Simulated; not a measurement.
# Angle-resolved view of bilayer SiS2, part 2 of 3

Aim: the bands that angle-resolved photoemission would see on bilayer SiS2, and the vacuum level.

DFT, PBEsol, plane-wave PAW, default files, scalar-relativistic.

So far, gap on the k-mesh (eV): step 3 (relaxing the atoms) 2.98.

### Step 4. Layer-resolved bands, DOS and potential (continued)

This run's widths, added to any smearing of the DOS itself: Gaussian 0.45 eV, Lorentzian 0.2 eV plus 0.05 an eV of depth. The intensity by binding energy, zero at the valence-band maximum; values in % of the maximum within 13 eV:

```
binding energy (eV)  21.2 eV  40.8 eV  400 eV  1486.7 eV  5950 eV
                 -1     3.22     3.69    3.51       2.10    0.919
                  0     55.8     55.8    55.6       29.9     9.70
                  1     77.6     81.4    79.1       43.6     15.6
                  2     83.3     96.8    90.2       52.5     22.0
                  3     42.1     56.9    49.7       30.3     14.3
                  4     44.6     68.3    56.0       34.8     17.2
                  5     21.5     38.2    31.7       23.7     15.3
                  6     17.3     40.9    34.1       32.4     25.7
                  7     13.4     33.1    26.2       24.9     19.4
                  8     5.37     14.1    11.0       10.6     8.33
                  9     1.21     5.37    4.28       4.75     4.26
                 10    0.630     7.46    5.93       7.41     7.15
                 11        -     25.7    20.4       26.9     26.8
                 12        -     94.4    74.7       99.5     99.4
                 13        -     48.4    37.9       49.8     49.1
                 14        -     40.3    31.3       40.9     39.8
                 15        -     11.7    9.09       11.9     11.6
                 16        -     3.98    3.12       4.02     3.90
```

Maxima picked by a test of local sharpness, so broad peaks and shoulders can be missing; peaks within 0.45 eV of a curve's cut are left out. Valence peaks, by row:

```
photon energy (eV)  binding energy (eV)  height (% of the maximum within 13 eV)  main shell  its share (%)
              21.2                6.817                                   13.75        S 3p          89.84
              21.2                5.717                                   20.16        S 3p          93.12
              21.2                3.717                                   46.49        S 3p          94.07
              21.2                1.917                                   83.99        S 3p          98.42
              21.2               0.5165                                     100        S 3p          99.53
              40.8                13.77                                   42.07        S 3s          61.83
              40.8                11.97                                   94.84        S 3s           80.5
              40.8                6.867                                   33.89       Si 3s          38.67
              40.8                5.717                                   46.93        S 3p          37.42
              40.8                3.817                                   69.32        S 3p          59.75
              40.8                1.967                                   97.05        S 3p          81.77
              40.8               0.5165                                     100        S 3p          94.09
               400                13.77                                   32.61        S 3s          69.36
               400                11.97                                   75.08        S 3s          87.72
               400                6.867                                   26.93        S 3p          44.38
               400                5.717                                   39.24        S 3p          46.34
               400                3.817                                   57.07        S 3p           73.5
               400                1.967                                   90.61        S 3p          87.98
               400               0.5165                                     100        S 3p          96.29
              1487                13.77                                    42.6        S 3s          76.52
              1487                11.97                                     100        S 3s          94.59
              1487                6.867                                   25.55       Si 3s          40.09
              1487                5.717                                   37.05        S 3s           51.3
              1487                3.917                                   34.96        S 3p          61.32
              1487                1.967                                   52.64        S 3p          78.42
              1487               0.5165                                   54.28        S 3p          92.61
              5950                13.77                                   41.49        S 3s          80.96
              5950                11.97                                     100        S 3s          97.29
              5950                6.817                                   19.95        S 3s          45.51
              5950                5.767                                   29.42        S 3s          66.19
              5950                2.017                                   21.99        S 3p          52.94
              5950               0.5665                                    18.1        S 3p          78.84
```

The planar mean, electrostatic potential oscillates, so the rows of the table below give means over windows of 1 Å about each position, cut where the curve ends. Its maxima inside the range that stand out by 2 % of the span (Å: eV): 9.2: 0.648, 12.1: 5.52, 15.1: 0.648. Its minima: 8.1: -7.62, 10.4: -7.71, 13.9: -7.71, 16.2: -7.62.

From the valence-band maximum. The planar mean, electrostatic potential by z; means over each step:

```
z (Å)  planar mean, electrostatic potential (eV)
    0                                       6.39
    1                                       6.39
    2                                       6.39
    3                                       6.39
    4                                       6.39
    5                                       6.38
    6                                       6.10
    7                                       1.22
    8                                      -6.38
    9                                     -0.907
   10                                      -4.99
   11                                      -2.97
   12                                       4.91
   13                                     -0.356
   14                                      -6.20
   15                                     -0.555
   16                                      -5.79
   17                                      -1.38
   18                                       5.75
   19                                       6.36
   20                                       6.39
   21                                       6.39
   22                                       6.39
   23                                       6.39
   24                                       6.39
```

Shapes are the site's partial DOS without matrix elements, which overweights lines from ligand s bands. Intensity against emission energy less the core level's binding energy, zero at the valence-band maximum; read off at these points; 7 of 10 lines; values in % of the unpolarised maximum:

```
emission energy less the core level's binding energy (eV)  S K-beta  S K-beta, E along x  S K-beta, E along y  S K-beta, E along z  S L2,3  Si K-beta  Si K-beta, E along x
                                                   -16.00     0.589                0.592                0.500                0.674    3.01       3.03                  3.55
                                                   -15.50     0.786                0.786                0.629                0.941    4.93       4.30                  5.14
                                                   -15.00      1.17                 1.16                0.871                 1.48    9.95       6.75                  8.29
                                                   -14.50      1.80                 1.79                 1.28                 2.34    21.1       11.3                  14.2
                                                   -14.00      2.36                 2.38                 1.70                 3.01    32.7       17.7                  22.3
                                                   -13.50      2.44                 2.53                 1.87                 2.93    37.1       25.3                  30.8
                                                   -13.00      2.32                 2.46                 1.92                 2.58    48.4       37.5                  43.2
                                                   -12.50      2.24                 2.37                 1.94                 2.41    75.6       55.3                  61.3
                                                   -12.00      2.08                 2.15                 1.82                 2.26    99.7       65.4                  69.1
                                                   -11.50      1.79                 1.83                 1.61                 1.91    73.2       50.5                  50.4
                                                   -11.00      1.54                 1.59                 1.49                 1.56    30.1       27.0                  26.2
                                                   -10.50      1.52                 1.56                 1.57                 1.43    11.7       13.8                  13.6
                                                   -10.00      1.70                 1.75                 1.84                 1.50    6.11       8.38                  8.44
                                                    -9.50      2.09                 2.15                 2.39                 1.73    3.93       6.12                  6.27
                                                    -9.00      2.86                 2.93                 3.49                 2.15    2.92       5.28                  5.48
                                                    -8.50      4.51                 4.60                 5.97                 2.95    2.58       5.51                  5.83
                                                    -8.00      7.61                 7.80                 10.6                 4.42    3.23       7.05                  7.72
                                                    -7.50      11.6                 12.2                 16.1                 6.63    5.41       9.76                  11.2
                                                    -7.00      15.0                 16.2                 19.4                 9.53    8.40       12.7                  14.9
                                                    -6.50      17.5                 18.9                 19.5                 14.0    11.0       15.7                  18.1
                                                    -6.00      21.3                 22.6                 19.5                 21.6    17.3       21.1                  23.7
                                                    -5.50      25.0                 25.9                 21.3                 27.9    17.8       31.6                  33.8
                                                    -5.00      31.5                 31.8                 28.6                 34.2    11.5       56.4                  58.2
                                                    -4.50      42.6                 44.4                 40.9                 42.7    10.5       87.7                  87.0
                                                    -4.00      50.7                 57.3                 49.2                 45.6    9.34       99.9                  93.6
                                                    -3.50      54.3                 64.2                 51.0                 47.8    7.32       90.9                  78.0
                                                    -3.00      59.9                 68.1                 52.9                 58.6    7.56       72.5                  58.5
                                                    -2.50      75.3                 78.6                 64.9                 82.4    9.37       62.4                  51.8
                                                    -2.00      89.3                 87.9                 75.0                  105    9.54       51.9                  45.1
                                                    -1.89      90.6                 88.3                 75.9                  107    9.18       48.7                  42.7
                                                    -1.50      90.9                 84.0                 79.9                  109    6.90       35.7                  32.7
                                                    -1.00      95.9                 78.6                 99.6                  109    4.38       23.7                  23.2
                                                    -0.89      97.9                 78.9                  105                  110    4.07       22.0                  22.0
                                                    -0.69     100.0                 80.0                  113                  107    3.56       19.5                  20.0
                                                    -0.59      99.4                 80.0                  114                  104    3.29       18.2                  19.1
                                                    -0.50      97.7                 79.3                  114                  100    3.03       17.1                  18.2
                                                     0.00      66.6                 57.6                 80.6                 61.5    1.43       10.3                  11.4
                                                     0.50      28.4                 25.2                 34.1                 25.8   0.481       5.05                  5.38
                                                     1.00      11.7                 10.5                 13.5                 11.2   0.281       2.94                  2.93
```

Window up to 5.9 eV. Shell moments, by row:

```
element  shell  occupied states an atom  centre of occupied part (eV)  rms width of occupied part (eV)  centre up to the window's top (eV)  rms width up to the window's top (eV)
      S     3s                    1.717                        -10.69                            3.508                              -9.399                                  5.432
      S     3p                    4.505                        -2.581                            2.317                              -1.461                                  3.385
     Si     3s                    1.071                        -9.268                            3.826                              -3.849                                  7.285
     Si     3p                    2.215                        -6.454                            4.253                               -1.36                                  6.458
```

The spectra weight each projected shell by its atomic cross section (Dirac–Hartree–Slater) and angular factor, for unpolarised light with the analyser at 60° from the beam. Broadening, on top of any smearing of the DOS itself: a Gaussian of 0.45 eV and a Lorentzian of 0.2 eV plus 0.05 times the binding energy (full widths), Fermi edge at 77 K. Each atom is damped by exp[−depth/(λ cos θ)], θ = 60° from the normal, λ from the universal curve. Curves are cut 10 eV under the photon energy, above any shell that the free atom's threshold puts out of reach, or at the lower edge of the window: 10.7 eV at 21.2 eV, 16.3 eV at 40.8 eV, 16.3 eV at 400 eV, 16.3 eV at 1486.7 eV and 16.3 eV at 5950 eV. Dipole terms alone, which is rough above 3 keV; no background, satellites or final-state effects.

Share of each shell in the spectrum's area (%), by photon energy:

```
shell  21.2 eV  40.8 eV  400 eV  1486.7 eV  5950 eV
 S 3s      0.0     31.0    31.2       52.9     74.0
 S 3p     96.8     47.5    56.1       34.4     13.3
Si 3s      0.9      8.9     6.4        9.6     11.6
Si 3p      2.3     12.6     6.3        3.1      1.0
```

Cross sections used, in Mb an electron:

```
shell  21.2 eV  40.8 eV  400 eV  1486.7 eV  5950 eV
 S 3s        -     0.21   0.013     9.8e-4   3.4e-5
 S 3p      1.1     0.14  0.0092     2.5e-4   2.5e-6
Si 3s     0.13     0.19  0.0078     5.3e-4   1.6e-5
Si 3p     0.15     0.14  0.0038     8.8e-5   7.5e-7
```

Regions along c: top from 14.0 to 20.6 Å, middle from 10.3 to 14.0 Å. The top region's edge passes close to a layer, so the weights are only a guide.

States with weight above 0.08 nearest the zero at X of the zone, within the window kept, -6.0 to 6.0 eV (levels that the program groups as degenerate share a row):

```
E (eV)  weight, total  weight, top  weight, middle
 -1.84           2.00         0.69            0.62
 -1.74           2.00         0.63            0.74
 -1.68           2.00         0.69            0.61
 -1.44           2.00         0.60            0.80
 -0.87           2.00         0.84            0.32
 -0.78           2.00         0.57            0.86
 -0.68           2.00         0.59            0.83
 -0.63           2.00         0.78            0.44
 -0.41           2.00         0.53            0.93
 -0.31           2.00         0.71            0.59
```

States with weight above 0.08 nearest the zero at Y of the zone, within the window kept, -6.0 to 6.0 eV (levels that the program groups as degenerate share a row):

```
E (eV)  weight, total  weight, top  weight, middle
 -2.11           2.00         0.66            0.67
 -1.83           2.00         0.72            0.56
 -1.59           2.00         0.76            0.48
 -1.41           2.00         0.61            0.77
 -0.90           2.00         0.65            0.70
 -0.68           2.00         0.66            0.69
 -0.42           2.00         0.59            0.82
 -0.27           2.00         0.84            0.32
 -0.21           2.00         0.49            1.01
 -0.17           2.00         0.67            0.67
```

States with weight above 0.08 nearest the zero at S of the zone, within the window kept, -6.0 to 6.0 eV (levels that the program groups as degenerate share a row):

```
E (eV)  weight, total  weight, top  weight, middle
 -2.18           2.00         0.66            0.68
 -2.08           2.00         0.67            0.65
 -1.38           2.00         0.65            0.70
 -1.24           2.00         0.74            0.51
 -0.97           2.00         0.62            0.76
 -0.87           2.00         0.65            0.70
 -0.48           2.00         0.58            0.85
 -0.47           2.00         0.72            0.56
 -0.07           2.00         0.62            0.76
 -0.06           2.00         0.69            0.62
```

The largest force component on a free atom is 0.051 eV/Å, a little over the usual target of 0.03 eV/Å.

Measured cost: 34 s on 8 threads of AMD EPYC 7B13 (Zen 3), shared host (SCF, states at listed k-points and DOS, PBEsol, SiS2, 24 atoms, k-mesh 4×6×1, cutoff 420 eV).

[end of part 2 of 3]

[Logs are printed without paths, hosts, clocks, repeated set-up lines and the standing remarks that a program may print on its own settings, such as how far it seeks lower states.]

[Hosts, paths, dates, database ids (printed as entryN), source tags and the programs' standing remarks are cut or masked in the printed files.]

[Maps of the electrostatic potential energy from the program leave out the sawtooth potential of an applied field or a dipole correction, so their vacuum need not be flat; work functions include it.]
